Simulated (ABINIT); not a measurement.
## AgBr (Fm-3m): G0W0 with ABINIT, start to end

How does a plane-wave GW calculation on AgBr (Fm-3m) run from the first input to the gap?

Calculated with ABINIT 10.8.3; PBE and many-body steps on it, plane waves.

This is a report of a sequence of runs, with most program output left out.

The database entry behind the starting cell differs from later determinations by our own check (about 0.6 % short of the room-temperature cell), so it need not match the best structure at ambient conditions.

## (1) The starting structure

It takes space group Fm-3m (No. 225, cubic). Conventional cell: a = 5.740 Å, b = 5.740 Å, c = 5.740 Å, α = 90.00°, β = 90.00°, γ = 90.00°. Nearest to Ag lie 6 Br at 2.87 Å. Nearest to Br lie 6 Ag at 2.87 Å. Farther neighbours and most contacts between anions are not listed.

The cell and positions come from the Crystallography Open Database and are kept as given unless a step says otherwise.

## (2) Ground state

This step: ABINIT 10.8.3; DFT, PBE, plane waves, norm-conserving pseudopotentials.

The ground-state density comes first.

The input, run.abi:

```
acell 3*1.0 Angstrom
rprim 
  -0.000000000000 2.870150000000 2.870150000000
  2.870150000000 0.000000000000 2.870150000000
  2.870150000000 2.870150000000 0.000000000000
ntypat 2
znucl 47 35
natom 2
typat 1 2
xred 
  0.000000000000 0.000000000000 0.000000000000
  0.500000000000 0.500000000000 0.500000000000
pp_dirpath "pseudos"
pseudos "Ag.upf, Br.upf"
ecut 37
ngkpt 6 6 6
nshiftk 1
shiftk 0 0 0
kptopt 1
chksymbreak 0
nband 18
occopt 1
tolvrs 1e-10
nstep 60
prtwf 0
optforces 0
optstress 0
indata_prefix "in"
outdata_prefix "out"
tmpdata_prefix "tmp"
```

Started as:

```bash
$ OMP_NUM_THREADS=1 mpirun -n 4 abinit run.abi > log
```

It took 7.1 s on 4 MPI ranks of AMD EPYC 9R45, shared host; peak memory 0.36 GiB.

Numbers from this step:

* total energy: -4647.0077 eV
* gap: 0.6721 eV
* k of the valence top: 0.5, 0, 0
* k of the conduction bottom: 0, 0, 0
* least direct gap: 2.604 eV

The gap is indirect, with the least direct gap 1.93 eV higher.

## (3) Bands along the symmetry lines

Levels along a band path, at the cheap level, show where the edges lie and whether the meshes to come will hold them.

The input, run.abi:

```
acell 3*1.0 Angstrom
rprim 
  -0.000000000000 2.870150000000 2.870150000000
  2.870150000000 0.000000000000 2.870150000000
  2.870150000000 2.870150000000 0.000000000000
ntypat 2
znucl 47 35
natom 2
typat 1 2
xred 
  0.000000000000 0.000000000000 0.000000000000
  0.500000000000 0.500000000000 0.500000000000
pp_dirpath "pseudos"
pseudos "Ag.upf, Br.upf"
ecut 37
iscf -2
irdden 1
kptopt 0
nkpt 50
kpt 
  0.00000000 0.00000000 0.00000000
  0.06250000 0.00000000 0.06250000
  0.12500000 0.00000000 0.12500000
  0.18750000 0.00000000 0.18750000
  0.25000000 0.00000000 0.25000000
  0.31250000 0.00000000 0.31250000
  0.37500000 0.00000000 0.37500000
  0.43750000 0.00000000 0.43750000
  0.50000000 0.00000000 0.50000000
  0.51562500 0.03125000 0.51562500
  0.53125000 0.06250000 0.53125000
  0.54687500 0.09375000 0.54687500
  0.56250000 0.12500000 0.56250000
  0.57812500 0.15625000 0.57812500
  0.59375000 0.18750000 0.59375000
  0.60937500 0.21875000 0.60937500
  0.62500000 0.25000000 0.62500000
  0.37500000 0.37500000 0.75000000
  0.32812500 0.32812500 0.65625000
  0.28125000 0.28125000 0.56250000
  0.23437500 0.23437500 0.46875000
  0.18750000 0.18750000 0.37500000
  0.14062500 0.14062500 0.28125000
  0.09375000 0.09375000 0.18750000
  0.04687500 0.04687500 0.09375000
  0.00000000 0.00000000 0.00000000
  0.06250000 0.06250000 0.06250000
  0.12500000 0.12500000 0.12500000
  0.18750000 0.18750000 0.18750000
  0.25000000 0.25000000 0.25000000
  0.31250000 0.31250000 0.31250000
  0.37500000 0.37500000 0.37500000
  0.43750000 0.43750000 0.43750000
  0.50000000 0.50000000 0.50000000
  0.50000000 0.46875000 0.53125000
  0.50000000 0.43750000 0.56250000
  0.50000000 0.40625000 0.59375000
  0.50000000 0.37500000 0.62500000
  0.50000000 0.34375000 0.65625000
  0.50000000 0.31250000 0.68750000
  0.50000000 0.28125000 0.71875000
  0.50000000 0.25000000 0.75000000
  0.50000000 0.21875000 0.71875000
  0.50000000 0.18750000 0.68750000
  0.50000000 0.15625000 0.65625000
  0.50000000 0.12500000 0.62500000
  0.50000000 0.09375000 0.59375000
  0.50000000 0.06250000 0.56250000
  0.50000000 0.03125000 0.53125000
  0.50000000 0.00000000 0.50000000
istwfk *1
nband 20
nbdbuf 2
tolwfr 1e-08
nstep 40
prtwf 0
prtvol 0
indata_prefix "in"
outdata_prefix "out"
tmpdata_prefix "tmp"
```

The job ended after 10 s (4 MPI ranks; peak memory 0.34 GiB; 39 s of CPU time).

This step gave:

| Property | Result |
| --- | --- |
| gap | 0.6721 eV |
| k of the valence top | 0.5, 0.5, 0.5 |
| k of the conduction bottom | 0, 0, 0 |
| least direct gap | 2.604 eV |

The gap is 0.672 eV, as in the run before at this level.

The electronic bands at the labelled points (eV, zero at the top of the highest filled band):

```
    point  band 10  band 11  band 12  band 13  band 14  band 15  band 16  band 17
        Γ    -2.80    -1.93    -1.93    -1.93     0.67     9.93     9.93     9.93
  halfway    -2.72    -1.86    -1.86    -1.64     3.28     6.69     7.83     9.50
        X    -2.64    -2.39    -2.39    -2.28     1.60     7.06     9.07    11.06
  halfway    -2.40    -2.34    -2.13    -1.99     2.02     7.07     8.81    10.41
        U    -2.44    -2.22    -2.02    -1.21     2.97     6.84     8.24     9.19
jump to K    -2.44    -2.22    -2.02    -1.21     2.97     6.84     8.24     9.19
  halfway    -2.56    -2.06    -1.79    -0.21     3.79     6.49     7.48     7.82
        Γ    -2.80    -1.93    -1.93    -1.93     0.67     9.93     9.93     9.93
  halfway    -2.65    -2.31    -0.77    -0.77     2.88     7.17     8.24     8.24
        L    -2.49    -2.15     0.00     0.00     3.74     6.59     6.77     6.77
  halfway    -2.48    -2.20    -1.20    -0.61     4.50     5.25     7.84     7.93
        W    -2.37    -2.29    -2.29    -1.53     3.79     7.15     7.68     7.68
  halfway    -2.39    -2.38    -2.33    -1.77     2.46     7.16     8.58     9.12
        X    -2.64    -2.39    -2.39    -2.28     1.60     7.06     9.07    11.06
```

## (4) Empty states on the mesh, 4×4×4 mesh, 97 bands

The sums over transitions need many empty states on a uniform mesh; this step solves for them.

The input, run.abi:

```
acell 3*1.0 Angstrom
rprim 
  -0.000000000000 2.870150000000 2.870150000000
  2.870150000000 0.000000000000 2.870150000000
  2.870150000000 2.870150000000 0.000000000000
ntypat 2
znucl 47 35
natom 2
typat 1 2
xred 
  0.000000000000 0.000000000000 0.000000000000
  0.500000000000 0.500000000000 0.500000000000
pp_dirpath "pseudos"
pseudos "Ag.upf, Br.upf"
ecut 37
ngkpt 4 4 4
nshiftk 1
shiftk 0 0 0
kptopt 1
chksymbreak 0
irdden 1
istwfk *1
nband 97
prtvol 0
optdriver 6
gwr_task "HDIAGO"
paral_kgb 0
occopt 1
indata_prefix "in"
outdata_prefix "out"
tmpdata_prefix "tmp"
```

It took 29 s on 4 MPI ranks; peak memory 2.8 GiB; 1.9 min of CPU time.

Numbers from this step:

```
gap                                                           : 0.6721 eV
k of the valence top                                          : 0.5, 0, 0
k of the conduction bottom                                    : 0, 0, 0
least direct gap                                              : 2.604 eV
k points computed                                             : 8
lowest point of the top converged band, above the valence top : 70.3708 eV
```

On this mesh the gap is 0.672 eV.

## (5) Screening, 4×4×4 mesh, 89 bands, screening to 136.1 eV

The RPA dielectric matrix is built and inverted for each q.

This step: RPA screening on PBE, plane waves, norm-conserving pseudopotentials.

run.abi: that of step 4 with these lines changed.

```diff
@@ -20,10 +20,11 @@
 chksymbreak 0
-irdden 1
 istwfk *1
-nband 97
-prtvol 0
-optdriver 6
-gwr_task "HDIAGO"
-paral_kgb 0
 occopt 1
+irdwfk 1
+optdriver 3
+nband 89
+ecuteps 5
+inclvkb 2
+awtr 1
+symchi 1
 indata_prefix "in"
```

Wall time 12 s (4 MPI ranks); peak memory 0.86 GiB; 48 s of CPU time.

Numbers from this step:

```yaml
eps_infinity_with_local_fields_on_this_mesh_along_the_program_s_q_direction: 6.825
the_same_without_local_fields: 7.363
plasma_frequency: 27.53 eV
plane_waves_in_the_screening_matrix: 169
```

Local fields lower ε∞ by 7 %. On a Γ-centred mesh this coarse the value itself is usually too large, while a short band sum pulls it down.

## (6) Self-energy, 4×4×4 mesh, 89 bands, screening to 136.1 eV

The self-energy is evaluated for the states that the input lists, and the levels follow from it, in one-shot runs by the linearised quasiparticle equation.

This step: G0W0 on PBE, plane waves, norm-conserving pseudopotentials.

run.abi: that of step 5 with these lines changed.

```diff
@@ -23,8 +23,17 @@
 irdwfk 1
-optdriver 3
+optdriver 4
 nband 89
+gwcalctyp 0
+ecutsigx 37
+symsigma 1
+nkptgw 2
+kptgw 
+  0.5000000000 0.0000000000 0.0000000000
+  0.0000000000 0.0000000000 0.0000000000
+bdgw 
+  12 15
+  11 17
 ecuteps 5
-inclvkb 2
-awtr 1
-symchi 1
+irdscr 1
+ppmodel 1
 indata_prefix "in"
```

Run time: 5.3 s. Hardware: 4 MPI ranks; peak memory 0.79 GiB.

This step gave:

```yaml
g0w0_gap_on_the_points_computed: 1.577 eV
starting_gap_on_the_mesh: 0.6721 eV
k_of_the_valence_top: 0.5, 0, 0
k_of_the_conduction_bottom: 0, 0, 0
z_at_the_valence_top: 0.799
z_at_the_conduction_bottom: 0.827
least_direct_g0w0_gap_on_the_computed_points: 3.703 eV
```

The gap on the mesh goes from 0.67 eV to 1.58 eV, a correction of +0.90 eV.

Limits: finite bands, cutoff and mesh; d shell near the gap, gap tends to lie low; no spin-orbit coupling; coarse k mesh. v1 is the top filled band, c1 the lowest empty one. Levels before and after the correction, in eV, zero at the valence-band top of each column:

```
           conduction bottom  valence top
Kohn-Sham               0.67         0.00
     G0W0               1.58         0.00
```

```
                     level  energy (eV)
Kohn-Sham  (0.5 0 0) v2-v1        0.000
Kohn-Sham     (0.5 0 0) c1        3.739
Kohn-Sham     (0.5 0 0) c2        6.595
Kohn-Sham          Γ v3-v1       -1.932
Kohn-Sham             Γ c1        0.672
Kohn-Sham          Γ c2-c4        9.927
     G0W0  (0.5 0 0) v2-v1        0.000
     G0W0     (0.5 0 0) c1        4.456
     G0W0     (0.5 0 0) c2        8.034
     G0W0          Γ v3-v1       -2.126
     G0W0             Γ c1        1.577
     G0W0          Γ c2-c4       10.996
```

## (7) Where the time went

Times are wall times on 4 MPI ranks of AMD EPYC 9R45, shared host, good to a factor of about two.

```
                          step   time  share  memory (GiB)
                  ground state  7.1 s   11 %          0.36
bands along the symmetry lines   10 s   16 %          0.34
      empty states on the mesh   29 s   45 %           2.8
                     screening   12 s   19 %          0.86
                   self-energy  5.3 s    8 %          0.79
```

## (8) Outcome

| Item | Value |
| --- | --- |
| PBE gap | 0.67 eV, indirect |
| G0W0 gap on the mesh | 1.58 eV |
| GW settings | 4×4×4 mesh, 89 bands, screening to 136.1 eV, Godby-Needs plasmon pole |
| known limits | not at the basis limit; d shell near the gap, gap tends to lie low; no spin-orbit coupling; coarse k mesh |

G0W0 moves the gap on the mesh from 0.67 eV to 1.58 eV (+0.90 eV), with Z of 0.80 and 0.83 at the edges. Local fields lower the RPA ε∞ on this mesh from 7.36 to 6.83; a Γ-centred mesh this coarse tends to raise both, most where the direct gap is narrow, while a short band sum lowers them. Only 2 of the mesh's irreducible points were corrected, so a valley elsewhere could overtake. The dearest step here is «empty states on the mesh». Bands and cutoff are finite, so the gap is not at the basis limit. The miss can reach some tenths of an eV and take either sign; the mesh is an error of its own. In the G0W0 run levels were corrected at 2 k points alone, so a gap called «on the mesh» is the least over those, and an edge elsewhere would be missed. The 4×4×4 mesh is coarse for this cell, which bears on the long-range parts of exchange and screening. A d shell, filled or nearly so, lies near the gap. One-shot GW converges very slowly in bands there, not always from below, and on a semilocal start the gap tends to come out low; starts rich in exact exchange can overshoot instead. The many-body steps are scalar-relativistic: spin-orbit coupling is not in them.

[Paths, hosts, dates, memory and timing lines, banners, echoed tables and standing remarks are left out of the program output.]

[Logs are printed without paths, hosts, clocks, repeated set-up lines and the standing remarks that a program may print on its own settings, such as how far it seeks lower states.]

[Runs of the session that timed out or met a known fault of the program may be left out.]

[Hosts, paths, dates, database ids (printed as entryN), source tags and the programs' standing remarks are cut or masked in the printed files.]

[G0W0 gaps are taken among the corrected bands and points alone; a level outside them can change the order at an edge.]

[Where the unnamed code stands beside ABINIT at settings called matched, ABINIT's density can come from a denser mesh and the files from another edition; pairs whose starting gaps differed by over 0.03 eV were left out, so agreement reads better than it is.]
